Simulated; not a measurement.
# Screening in NaNbO3 (Lueshite)

Aim: the electronic dielectric constant of NaNbO3 (Lueshite) by perturbation theory, a sum over states and the RPA step of G0W0.

Main program and level: unnamed code; linear response on LDA, plane waves, PAW.

Report form: the programs' logs are mostly left out.

The database entry behind the starting cell is an old determination (1925), so it need not match the best structure at ambient conditions.

## Step 1: Set-up

It takes space group Pm-3m (No. 221, cubic). The conventional cell has a = 3.906 Å, b = 3.906 Å, c = 3.906 Å, α = 90.00°, β = 90.00°, γ = 90.00°. Na has 12 O at 2.76 Å nearest. Nearest to Nb lie 6 O at 1.95 Å. Nearest to O lie 2 Nb at 1.95 Å and 4 Na at 2.76 Å. Farther neighbours and most contacts between anions are not listed.

The cell and positions come from the Crystallography Open Database and are kept as given unless a step says otherwise. The default PAW set here is soft_1. Its files were made with PBE; for other functionals the partial waves and projectors stay those of PBE.

## Step 2: Response to a homogeneous field

ε∞ sets how strongly the crystal screens. Perturbation theory gives it with local fields and without a sum over empty bands.

This step: dielectric response by perturbation theory, LDA, plane waves, PAW.

input.yaml

```yaml
crystal:
  lattice:
    - [3.906, 0.0, 0.0]
    - [0.0, 3.906, 0.0]
    - [0.0, 0.0, 3.906]
  atoms:
    - { symbol: Na, position: [0.0, 0.0, 0.0] }
    - { symbol: Nb, position: [0.5, 0.5, 0.5] }
    - { symbol: O, position: [0.5, 0.5, 0.0] }
    - { symbol: O, position: [0.0, 0.5, 0.5] }
    - { symbol: O, position: [0.5, 0.0, 0.5] }
kpoints:
  mp_grid: { grid: [6, 6, 6] }
hamiltonian:
  xc: lda
  pseudopotentials: { kind: paw, paw: { folder: "./paw" } }
scf:
  occupations: { method: fixed }
dielectric: {}
```

Run with:

```bash
$ dft run input.yaml --threads 3 --pin off --max-ram 92160MiB --backend cuda --events-out ev --progress --plain --runs-dir out --devices 1 --max-vram 13GiB
```

It took 40 s on 1 × NVIDIA H100 80GB HBM3 (shared by 6 runs) with 3 threads of AMD EPYC 7R13 (Zen 3), shared host; peak memory 1.2 GiB; 14 s of CPU time.

Numbers from this step:

| Item | Value |
| --- | --- |
| stated error of ε∞ | 0.022 |

One over ε∞ averages 0.17, under the quarter of exact exchange in PBE0, which by this rule of thumb may open the gap too far.

High-frequency dielectric tensor:

```
6.02 0.00 0.00
0.00 6.02 0.00
0.00 0.00 6.02
```

Born effective charge (e), principal values of the symmetric part by kind of site:

```csv
atom,atoms with these values,low,middle,high,mean
Na1,1,1.13,1.13,1.13,1.13
Nb2,1,9.38,9.38,9.38,9.38
O3,3,-7.16,-1.67,-1.67,-3.50
```

In full for O3:

```
-1.67  0.00  0.00
 0.00 -1.67  0.00
 0.00  0.00 -7.16
```

## Step 3: Independent-particle spectrum

The independent-particle spectrum shows where the oscillator strength lies, before excitons and local fields.

This step: independent-particle optics on LDA, plane waves, PAW.

input.yaml, as its differences from that of step 2:

```diff
@@ -18,2 +18,4 @@
   occupations: { method: fixed }
-dielectric: {}
+  n_extra_bands: 40
+output:
+  optics: { e_range: [0, 25], de: 0.1, sigma: 0.2 }
```

Wall time 22 s (1 × NVIDIA H100 80GB HBM3 (shared by 6 runs) with 3 threads); peak memory 1.2 GiB.

This step gave:

- ε∞ without local fields (xx, yy, zz): 6.195, 6.195, 6.195
- electrons in the f-sum (xx, yy, zz): 25.30, 25.30, 25.30
- bands in the explicit sum (the static value is completed to all bands): 60

The sum gives ε∞ = 6.20 without local fields.

The ε₂, xx=yy=zz has structure finer than the step of the table below, so its rows give means over 1 eV, whole bins alone (the curve runs from 0 to 25 eV). Peaks (eV: height): 5.5: 7.64, 8.9: 4.76, 12.2: 3.38.

Independent particles, no local fields, Gaussian width 0.2 eV. Table of ε₂, xx=yy=zz by photon energy; means over each step:

photon energy (eV), ε₂, xx=yy=zz and a bar:
```
        1       0.00 
        2       0.16 #
        3       4.09 #################
        4       6.24 ##########################
        5       7.08 ##############################
        6       3.82 ################
        7       2.08 #########
        8       3.52 ###############
        9       4.18 ##################
       10       2.66 ###########
       11       2.24 #########
       12       2.58 ###########
       13       1.61 #######
       14       1.20 #####
       15       1.73 #######
       16       1.38 ######
       17       1.07 #####
       18       1.11 #####
       19       1.21 #####
       20       1.45 ######
       21       1.01 ####
       22       0.70 ###
       23       0.69 ###
       24       0.66 ###
```

The loss function, xx=yy=zz has structure finer than the step of the table below, so its rows give means over 1 eV, whole bins alone (the curve runs from 0 to 25 eV). Peaks (eV: height): 6.4: 0.555, 11.5: 0.461, 13.4: 0.777, 17.2: 1.03, 21.4: 1.38, 23.7: 1.01.

Independent particles, no local fields, Gaussian width 0.2 eV. The loss function, xx=yy=zz by photon energy; means over each step:

photon energy (eV), loss function, xx=yy=zz and a bar:
```
        1       0.00 
        2       0.00 
        3       0.04 #
        4       0.08 ##
        5       0.12 ###
        6       0.32 #########
        7       0.22 ######
        8       0.18 #####
        9       0.23 ######
       10       0.37 ##########
       11       0.42 ############
       12       0.35 ##########
       13       0.63 #################
       14       0.66 ##################
       15       0.45 ############
       16       0.69 ###################
       17       0.80 ######################
       18       0.60 ################
       19       0.59 ################
       20       0.61 #################
       21       1.00 ############################
       22       1.09 ##############################
       23       0.91 #########################
       24       0.92 #########################
```

## Step 4: RPA screening from the G0W0 run

G0W0 replaces the xc potential by the self-energy, built once from these orbitals. Only a window of levels is corrected, while the sums run over the empty bands that the input names.

This step: G0W0 on LDA, plane waves, PAW.

input.yaml, the sections that differ from step 3:

```yaml
kpoints:
  mp_grid: { grid: [4, 4, 4] }
scf:
  occupations: { method: fixed }
gw:
  n_empty_bands: 472
  ecut_chi: 230.0
  qp_bands: [v2, c2]
  qp_kpoints: band_edges
  screening: { model: contour_deformation }
# crystal, hamiltonian: as in step 3
# output: removed
```

It took 26 s on 1 × NVIDIA H100 80GB HBM3 (shared by 6 runs) with 3 threads; peak memory 1.5 GiB.

This step gave:

- bands summed: 492
- RPA ε∞ on this mesh (eigenvalues): 6.772, 6.772, 6.772
- plane waves in the screening matrix: 461
- G0W0 gap on the mesh: 3.034 eV
- k of the valence top: -0.5, -0.5, -0.5
- k of the conduction bottom: 0, 0, 0
- starting gap on the mesh: 1.656 eV
- least direct G0W0 gap on the computed points: 3.839 eV

The gap on the mesh goes from 1.66 eV to 3.03 eV, a correction of +1.38 eV. Between the two edge states, bare exchange in place of the xc potential would open the gap by 10.88 eV, and correlation takes back 9.50 eV.

Mean over the mesh in bins of 0.25 1/Å. Table of static inverse dielectric function, diagonal by length of q+G:

```csv
length of q+G (Å⁻¹),"static inverse dielectric function, diagonal"
0.51,0.251
0.74,0.317
0.94,0.367
1.25,0.457
1.49,0.521
1.75,0.588
2.02,0.648
2.25,0.689
2.51,0.734
2.77,0.771
3.00,0.798
3.26,0.825
3.51,0.847
3.75,0.864
4.01,0.881
4.26,0.895
4.52,0.907
4.76,0.918
5.00,0.927
5.25,0.936
5.50,0.943
5.76,0.951
6.01,0.957
6.26,0.963
6.52,0.968
6.75,0.972
6.99,0.976
7.24,0.980
7.49,0.983
7.70,0.985
```

## Step 5: The values together

Times are wall times on 1 × NVIDIA H100 80GB HBM3 (shared by 6 runs) with 3 threads of AMD EPYC 7R13 (Zen 3), shared host, good to a factor of about two.

```csv
method,mesh,"ε∞, low",middle,high,mean,time
perturbation theory (local fields and xc kernel),6×6×6 (response on 512 points),6.02,6.02,6.02,6.02,40 s
sum over states (no local fields),6×6×6,6.20,6.20,6.20,6.20,22 s
"RPA with local fields, on the GW mesh",4×4×4,6.77,6.77,6.77,6.77,26 s
```

## Step 6: What came out

| Quantity | Value |
| --- | --- |
| perturbation theory (local fields and xc kernel) | 6.02, 6.02, 6.02 |
| sum over states (no local fields) | 6.20, 6.20, 6.20 |
| RPA with local fields, on the GW mesh | 6.77, 6.77, 6.77 |

**Reading.** Mean Born effective charge: Na1 1.13, Nb2 9.38, O3 -3.50 e. Distinct peaks of the ε₂, xx=yy=zz stand at 5.5, 8.9 and 12.2 eV; the one at 5.5 eV is strongest. Distinct peaks of the loss function, xx=yy=zz stand at 6.4, 13.4, 17.2, 21.4 and 23.7 eV; the one at 21.4 eV is strongest. The sum without local fields gives 6.20 in the mean against 6.02 by perturbation theory; local fields lower ε∞ and the xc kernel gives part of it back, though the sum also carries the error of its own mesh. The RPA values on the 4×4×4 mesh average 1.13 times those of perturbation theory (means 6.77 and 6.02). Without the xc kernel RPA should lie a little lower; it lies higher here. Perturbation theory sums its response on a denser mesh of its own, so the coarser sum of the GW run is the likely cause. LDA usually puts the gap too low, which tends to raise ε∞. Ions are clamped, so the lattice part of the static constant is not in these numbers.

[Paths, hosts, dates, memory and timing lines, banners, echoed tables and standing remarks are left out of the program output.]

[Logs are printed without paths, hosts, clocks, repeated set-up lines and the standing remarks that a program may print on its own settings, such as how far it seeks lower states.]

[Runs of the session that timed out or met a known fault of the program may be left out.]

[Cells called generated may have been cut or substituted from an entry of the Crystallography Open Database or the Materials Project.]

[Hosts, paths, dates, database ids (printed as entryN), source tags and the programs' standing remarks are cut or masked in the printed files.]
